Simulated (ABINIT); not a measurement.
# How the form of the self-energy moves the gap of Ag3SI (R3)

How much does the gap of Ag3SI (R3) depend on the approximation to the self-energy?

Calculated with ABINIT 10.8.3; LDA and many-body steps on it, plane waves.

### 1. The starting structure

It takes space group R3 (No. 146, trigonal). The conventional cell has a = 6.883 Å, b = 6.883 Å, c = 8.430 Å, α = 90.00°, β = 90.00°, γ = 120.00°. Ag has 2 S at 2.52 to 2.54 Å and 4 Ag at 3.01 to 3.11 Å and 2 I at 3.02 to 3.16 Å nearest. Nearest to S lie 6 Ag at 2.52 to 2.54 Å. Nearest to I lie 6 Ag at 3.02 to 3.16 Å. Farther neighbours and most contacts between anions are not listed.

The cell and positions come from the Crystallography Open Database and are kept as given unless a step says otherwise. Spin-orbit coupling is left out unless a step names it.

### 2. Empty states on the mesh, 2×2×2 mesh, 415 bands

This step: ABINIT 10.8.3; DFT, LDA, plane waves, norm-conserving pseudopotentials.

The sums over transitions need many empty states on a uniform mesh; this step solves for them.

run.abi reads:

```
acell 3*1.0 Angstrom
rprim 
  3.441686693909 1.987058739195 2.810125418200
  -3.441686693909 1.987058739195 2.810125418200
  0.000000000000 -3.974117478390 2.810125418200
ntypat 3
znucl 47 16 53
natom 5
typat 1 1 1 2 3
xred 
  0.530000000000 0.889500000000 0.017500000000
  0.017500000000 0.530000000000 0.889500000000
  0.889500000000 0.017500000000 0.530000000000
  0.031900000000 0.031900000000 0.031900000000
  0.500000000000 0.500000000000 0.500000000000
pp_dirpath "pseudos"
pseudos "Ag.upf, S.upf, I.upf"
ecut 39
ngkpt 2 2 2
nshiftk 1
shiftk 0 0 0
kptopt 1
chksymbreak 0
iscf -2
irdden 1
istwfk *1
nband 415
nbdbuf 36
tolwfr 1e-09
nstep 60
prtvol 0
indata_prefix "in"
outdata_prefix "out"
tmpdata_prefix "tmp"
```

The run is started by

```sh
OMP_NUM_THREADS=1 mpirun -n 4 abinit run.abi > log
```

Numbers of over 12 decimals in the logs are rounded to 6 here.

Output:

```text
.Version 10.8.3 of ABINIT. v10.8.2 released Aug 2026.

 Symmetries : space group R3 (#146); Bravais hR (rhombohedral)
[... echo of the input left out ...]
== DATASET  1 ==================================================================
-   mpi_nproc: 4, omp_nthreads: 1 (-1 if OMP is not activated)

--- !DatasetInfo
iteration_state: {dtset: 1, }
dimensions: {natom: 5, nkpt: 4, mband: 415, nsppol: 1, nspinor: 1, nspden: 1, mpw: 9104, }
cutoff_energies: {ecut:  39.0, pawecutdg:  -1.0, }
[...]
4.38707    4.38707    4.41480    4.41480    4.41767    4.42827    4.42827    4.43930
   4.44844    4.44844    4.46923    4.47074    4.47076    4.47716    4.49088    4.49090
   4.49136    4.52149    4.52245    4.52470    4.54065    4.54269    4.54990
 prteigrs : prtvol=0 or 1, do not print more k-points.

== END DATASET(S) ==============================================================
================================================================================

 -outvars: echo values of variables after computation  --------
            nband         415
             nkpt           4
          spgroup         146
 [... the other variables as echoed above ...]

 Calculation completed.
```

Elapsed: 4 min, on 4 MPI ranks of Arm Neoverse V2, shared host; peak memory 0.66 GiB.

Numbers from this step:

| Quantity | Value |
| --- | --- |
| gap | 0.5200 eV |
| k of the valence top | 0.5, 0.5, 0 |
| k of the conduction bottom | 0, 0, 0 |
| least direct gap | 0.9086 eV |
| k points computed | 4 |
| lowest point of the top converged band, above the valence top | 110.8257 eV |

On this mesh the gap is 0.520 eV.

The density comes from a self-consistent run that is not shown.

### 3. Screening, 2×2×2 mesh, 175 bands, screening to 141.5 eV

The RPA dielectric matrix is built and inverted for each q.

This step: RPA screening on LDA, plane waves, norm-conserving pseudopotentials.

run.abi: that of step 2 with these lines changed.

```diff
@@ -23,10 +23,11 @@
 chksymbreak 0
-iscf -2
-irdden 1
 istwfk *1
-nband 415
-nbdbuf 36
-tolwfr 1e-09
-nstep 60
-prtvol 0
+occopt 1
+irdwfk 1
+optdriver 3
+nband 175
+ecuteps 5.2
+inclvkb 2
+awtr 1
+symchi 1
 indata_prefix "in"
```

Output:

```text
.Version 10.8.3 of ABINIT. v10.8.2 released Aug 2026.

 Symmetries : space group R3 (#146); Bravais hR (rhombohedral)
[... echo of the input left out ...]
== DATASET  1 ==================================================================
-   mpi_nproc: 4, omp_nthreads: 1 (-1 if OMP is not activated)

--- !DatasetInfo
iteration_state: {dtset: 1, }
dimensions: {natom: 5, nkpt: 4, mband: 175, nsppol: 1, nspinor: 1, nspden: 1, mpw: 9104, }
cutoff_energies: {ecut:  39.0, pawecutdg:  -1.0, }
electrons: {nelect:   7.00000000E+01, charge:   0.00000000E+00, occopt:   1.00000000E+00, tsmear:   1.00000000E-02, }

 SCREENING: Calculation of the susceptibility and dielectric matrices

 Based on a program developped by R.W. Godby, V. Olevano, G. Onida, and L. Reining.
 Incorporated in ABINIT by V. Olevano, G.-M. Rignanese, and M. Torrent.
.Using double precision arithmetic ; gwpc =  8

[... cell and pseudopotentials left out ...]
--------------------------------------------------------------------------------

 ==== K-mesh for the wavefunctions ====
 Number of points in the irreducible wedge :     4
[... list of points left out ...]
 Together with  3 symmetry operations and time-reversal symmetry
 yields     8 points in the full Brillouin Zone.

 ==== Q-mesh for the screening function ====
 Number of points in the irreducible wedge :     4
[... list of points left out ...]
 Together with  3 symmetry operations and time-reversal symmetry
 yields     8 points in the full Brillouin Zone.

 setmesh: FFT mesh size selected  =    36x   36x   36
          total number of points  =        46656

 vcoul_init : cutoff-mode = AUXILIARY_FUNCTION
 q-points for optical limit:   1
     1)      0.000010    0.000020    0.000030

- screening: taking advantage of time-reversal symmetry
- Maximum band index for partially occupied states nbvw = 35
- Remaining bands to be divided among processors   nbcw = 140
- Number of bands treated by each node ~35

 Number of electrons calculated from density =   70.0000; Expected =   70.0000
 average of density, n =  0.089959
 r_s =    1.3845
 omega_plasma =   28.9319 [eV]

 calculating chi0 at frequencies [eV] :
  1    0.000000E+00    0.000000E+00
  2    0.000000E+00    2.893189E+01

--------------------------------------------------------------------------------
  q-point number  1        q = ( 0.000000, 0.000000, 0.000000) [r.l.u.]
--------------------------------------------------------------------------------
[... chi0 elements left out ...]
 For q-point:  0.000010 0.000020 0.000030
  dielectric constant =  27.3097
  dielectric constant without local fields =  29.5804

  Average fulfillment of the sum rule on Im[epsilon] for q-point    1 :     55.62  [%]
[... wings left out ...]
  q-point number  2        q = ( 0.500000, 0.000000, 0.000000) [r.l.u.]
--------------------------------------------------------------------------------
[... chi0 elements left out ...]
  Average fulfillment of the sum rule on Im[epsilon] for q-point    2 :     62.34  [%]

 [... 2 further q-points ...]
```

The job ended after 63 s (4 MPI ranks; peak memory 1.4 GiB).

This step gave:

```yaml
eps_infinity_with_local_fields_on_this_mesh_along_the_program_s_q_direction: 27.31
the_same_without_local_fields: 29.58
plasma_frequency: 28.93 eV
plane_waves_in_the_screening_matrix: 461
```

Local fields lower ε∞ by 8 %. On a Γ-centred mesh this coarse the value itself is usually too large, while a short band sum pulls it down.

### 4. G0W0, Godby-Needs plasmon pole

The self-energy is evaluated for the states that the input lists, and the levels follow from it, in one-shot runs by the linearised quasiparticle equation.

This step: G0W0 on LDA, plane waves, norm-conserving pseudopotentials.

run.abi: that of step 3 with these lines changed.

```diff
@@ -26,8 +26,17 @@
 irdwfk 1
-optdriver 3
+optdriver 4
 nband 175
+gwcalctyp 0
+ecutsigx 39
+symsigma 1
+nkptgw 2
+kptgw 
+  0.5000000000 0.5000000000 0.0000000000
+  0.0000000000 0.0000000000 0.0000000000
+bdgw 
+  34 37
+  34 38
 ecuteps 5.2
-inclvkb 2
-awtr 1
-symchi 1
+irdscr 1
+ppmodel 1
 indata_prefix "in"
```

Output:

```text
.Version 10.8.3 of ABINIT. v10.8.2 released Aug 2026.

 Symmetries : space group R3 (#146); Bravais hR (rhombohedral)
[... echo of the input left out ...]
== DATASET  1 ==================================================================
-   mpi_nproc: 4, omp_nthreads: 1 (-1 if OMP is not activated)

--- !DatasetInfo
iteration_state: {dtset: 1, }
dimensions: {natom: 5, nkpt: 4, mband: 175, nsppol: 1, nspinor: 1, nspden: 1, mpw: 9104, }
cutoff_energies: {ecut:  39.0, pawecutdg:  -1.0, }
electrons: {nelect:   7.00000000E+01, charge:   0.00000000E+00, occopt:   1.00000000E+00, tsmear:   1.00000000E-02, }

 SIGMA: Calculation of the GW corrections

 Based on a program developped by R.W. Godby, V. Olevano, G. Onida, and L. Reining.
 Incorporated in ABINIT by V. Olevano, G.-M. Rignanese, and M. Torrent.
.Using double precision arithmetic ; gwpc =  8

[... cell and pseudopotentials left out ...]
--------------------------------------------------------------------------------

 ==== K-mesh for the wavefunctions ====
 Number of points in the irreducible wedge :     4
[... list of points left out ...]
 Together with  3 symmetry operations and time-reversal symmetry
 yields     8 points in the full Brillouin Zone.

 ==== Q-mesh for screening function ====
 Number of points in the irreducible wedge :     4
[... list of points left out ...]
 Together with  3 symmetry operations and time-reversal symmetry
 yields     8 points in the full Brillouin Zone.

 vcoul_init : cutoff-mode = AUXILIARY_FUNCTION
 q-points for optical limit:   1
     1)      0.000010    0.000020    0.000030
 setmesh: FFT mesh size selected  =    54x   54x   54
          total number of points  =       157464

 Number of electrons calculated from density =   70.0000; Expected =   70.0000
 average of density, n =  0.089959
 r_s =    1.3845
 omega_plasma =   28.9319 [eV]

 === KS Band Gaps ===
  >>>> For spin  1
   Minimum direct gap =   0.9086 [eV], located at k-point      :   0.0000  0.0000  0.0000
   Fundamental gap    =   0.5201 [eV], Top of valence bands at :   0.5000  0.5000  0.0000
                                       Bottom of conduction at :   0.0000  0.0000  0.0000
 SIGMA fundamental parameters:
 PLASMON POLE MODEL  1
 number of plane-waves for SigmaX                 9045
 number of plane-waves for SigmaC and W            461
 number of plane-waves for wavefunctions          9045
 number of bands                                   175
 number of independent spin polarizations            1
 number of spinorial components                      1
 number of k-points in IBZ                           4
 number of q-points in IBZ                           4
 number of symmetry operations                       3
 number of k-points in BZ                            8
 number of q-points in BZ                            8
 number of frequencies for dSigma/dE                 9
 frequency step for dSigma/dE [eV]                0.25
 number of omega for Sigma on real axis              0
 max omega for Sigma on real axis  [eV]           0.00
 zcut for avoiding poles [eV]                     0.10

 EPSILON^-1 parameters (SCR file):
 dimension of the eps^-1 matrix on file            461
 dimension of the eps^-1 matrix used               461
 number of plane-waves for wavefunctions          9045
 number of bands                                   175
 number of q-points in IBZ                           4
 number of frequencies                               2
 number of real frequencies                          1
 number of imag frequencies                          1

 matrix elements of self-energy operator (all in [eV])

 Perturbative Calculation

--- !SelfEnergy_ee
iteration_state: {dtset: 1, }
kpoint     : [   0.500,    0.500,    0.000, ]
spin       : 1
KS_gap     :    1.735
QP_gap     :    2.460
Delta_QP_KS:    0.725
data: !SigmaeeData |
     Band     E0 <VxcDFT>   SigX SigC(E0)      Z dSigC/dE  Sig(E)    E-E0       E
       34   5.124 -17.014 -20.202   3.054   0.787  -0.271 -17.120  -0.105   5.019
       35   5.429 -16.609 -19.545   2.820   0.789  -0.267 -16.701  -0.091   5.338
       36   7.164 -13.054  -8.591  -3.677   0.806  -0.241 -12.420   0.634   7.798
       37   7.589 -10.989  -6.745  -3.642   0.815  -0.227 -10.498   0.491   8.079

--- !SelfEnergy_ee
iteration_state: {dtset: 1, }
kpoint     : [   0.000,    0.000,    0.000, ]
spin       : 1
KS_gap     :    0.909
QP_gap     :    1.607
Delta_QP_KS:    0.698
data: !SigmaeeData |
     Band     E0 <VxcDFT>   SigX SigC(E0)      Z dSigC/dE  Sig(E)    E-E0       E
       34   5.041 -17.073 -20.501   3.244   0.785  -0.275 -17.217  -0.144   4.897
       35   5.041 -17.073 -20.501   3.244   0.785  -0.275 -17.217  -0.144   4.897
       36   5.950 -14.812 -11.280  -2.836   0.796  -0.256 -14.258   0.554   6.504
       37   7.617 -12.824  -8.326  -3.688   0.811  -0.233 -12.167   0.657   8.273
       38   7.617 -12.824  -8.326  -3.688   0.811  -0.233 -12.167   0.657   8.273

== END DATASET(S) ==============================================================
================================================================================

 -outvars: echo values of variables after computation  --------
           etotal      0.0000000000E+00
            nband         175
             nkpt           4
          spgroup         146
 [... the other variables as echoed above ...]

 Calculation completed.
```

Elapsed: 24 s, on 4 MPI ranks; peak memory 1.2 GiB.

This step gave:

| Property | Result |
| --- | --- |
| G0W0 gap on the points computed | 1.166 eV |
| starting gap on the mesh | 0.5200 eV |
| k of the valence top | 0.5, 0.5, 0 |
| k of the conduction bottom | 0, 0, 0 |
| Z at the valence top | 0.789 |
| Z at the conduction bottom | 0.796 |
| least direct G0W0 gap on the computed points | 1.607 eV |

The gap on the mesh goes from 0.52 eV to 1.17 eV, a correction of +0.65 eV.

### 5. G0W0, von der Linden-Horsch plasmon pole

run.abi: that of step 4 with these lines changed.

```diff
@@ -40,3 +40,3 @@
 irdscr 1
-ppmodel 1
+ppmodel 3
 indata_prefix "in"
```

Output:

```text
.Version 10.8.3 of ABINIT. v10.8.2 released Aug 2026.

 Symmetries : space group R3 (#146); Bravais hR (rhombohedral)
[... echo of the input left out ...]
== DATASET  1 ==================================================================
-   mpi_nproc: 4, omp_nthreads: 1 (-1 if OMP is not activated)

--- !DatasetInfo
iteration_state: {dtset: 1, }
dimensions: {natom: 5, nkpt: 4, mband: 175, nsppol: 1, nspinor: 1, nspden: 1, mpw: 9104, }
cutoff_energies: {ecut:  39.0, pawecutdg:  -1.0, }
electrons: {nelect:   7.00000000E+01, charge:   0.00000000E+00, occopt:   1.00000000E+00, tsmear:   1.00000000E-02, }

 SIGMA: Calculation of the GW corrections

 Based on a program developped by R.W. Godby, V. Olevano, G. Onida, and L. Reining.
 Incorporated in ABINIT by V. Olevano, G.-M. Rignanese, and M. Torrent.
.Using double precision arithmetic ; gwpc =  8

[... cell and pseudopotentials left out ...]
--------------------------------------------------------------------------------

 ==== K-mesh for the wavefunctions ====
 Number of points in the irreducible wedge :     4
[... list of points left out ...]
 Together with  3 symmetry operations and time-reversal symmetry
 yields     8 points in the full Brillouin Zone.

 ==== Q-mesh for screening function ====
 Number of points in the irreducible wedge :     4
[... list of points left out ...]
 Together with  3 symmetry operations and time-reversal symmetry
 yields     8 points in the full Brillouin Zone.

 vcoul_init : cutoff-mode = AUXILIARY_FUNCTION
 q-points for optical limit:   1
     1)      0.000010    0.000020    0.000030
 setmesh: FFT mesh size selected  =    54x   54x   54
          total number of points  =       157464

 Number of electrons calculated from density =   70.0000; Expected =   70.0000
[...]
number of omega for Sigma on real axis              0
 max omega for Sigma on real axis  [eV]           0.00
 zcut for avoiding poles [eV]                     0.10

 EPSILON^-1 parameters (SCR file):
 dimension of the eps^-1 matrix on file            461
 dimension of the eps^-1 matrix used               461
 number of plane-waves for wavefunctions          9045
 number of bands                                   175
 number of q-points in IBZ                           4
 number of frequencies                               2
 number of real frequencies                          1
 number of imag frequencies                          1

 matrix elements of self-energy operator (all in [eV])

 Perturbative Calculation

--- !SelfEnergy_ee
iteration_state: {dtset: 1, }
kpoint     : [   0.500,    0.500,    0.000, ]
spin       : 1
KS_gap     :    1.735
QP_gap     :    2.409
Delta_QP_KS:    0.674
data: !SigmaeeData |
     Band     E0 <VxcDFT>   SigX SigC(E0)      Z dSigC/dE  Sig(E)    E-E0       E
       34   5.124 -17.014 -20.202   2.755   0.853  -0.172 -17.384  -0.369   4.755
       35   5.429 -16.609 -19.545   2.516   0.854  -0.171 -16.967  -0.358   5.072
       36   7.164 -13.054  -8.591  -4.098   0.866  -0.154 -12.738   0.316   7.480
[...]
--- !SelfEnergy_ee
iteration_state: {dtset: 1, }
kpoint     : [   0.000,    0.000,    0.000, ]
spin       : 1
KS_gap     :    0.909
QP_gap     :    1.594
Delta_QP_KS:    0.685
data: !SigmaeeData |
     Band     E0 <VxcDFT>   SigX SigC(E0)      Z dSigC/dE  Sig(E)    E-E0       E
[...]
37   7.617 -12.824  -8.326  -4.102   0.870  -0.150 -12.480   0.344   7.961
       38   7.617 -12.824  -8.326  -4.102   0.870  -0.150 -12.480   0.344   7.961

== END DATASET(S) ==============================================================
================================================================================

 -outvars: echo values of variables after computation  --------
           etotal      0.0000000000E+00
            nband         175
             nkpt           4
          spgroup         146
 [... the other variables as echoed above ...]

 Calculation completed.
```

Wall time 12 s (4 MPI ranks); peak memory 1 GiB; 48 s of CPU time.

This step gave:

| Quantity | Value |
| --- | --- |
| G0W0 gap on the points computed | 1.146 eV |
| starting gap on the mesh | 0.5200 eV |
| k of the valence top | 0.5, 0.5, 0 |
| k of the conduction bottom | 0, 0, 0 |
| Z at the valence top | 0.854 |
| Z at the conduction bottom | 0.858 |
| least direct G0W0 gap on the computed points | 1.593 eV |

Against G0W0 in ABINIT (2×2×2 mesh, 175 bands, screening to 141.5 eV, Godby-Needs plasmon pole), the gap moves by −0.020 eV.

(Part 1 of 2 ends here.)

[Paths, hosts, dates, memory and timing lines, banners, echoed tables and standing remarks are left out of the program output.]

[Logs are printed without paths, hosts, clocks, repeated set-up lines and the standing remarks that a program may print on its own settings, such as how far it seeks lower states.]

[Runs of the session that timed out or met a known fault of the program may be left out.]

[Hosts, paths, dates, database ids (printed as entryN), source tags and the programs' standing remarks are cut or masked in the printed files.]

[G0W0 gaps are taken among the corrected bands and points alone; a level outside them can change the order at an edge.]

[Where the unnamed code stands beside ABINIT at settings called matched, ABINIT's density can come from a denser mesh and the files from another edition; pairs whose starting gaps differed by over 0.03 eV were left out, so agreement reads better than it is.]
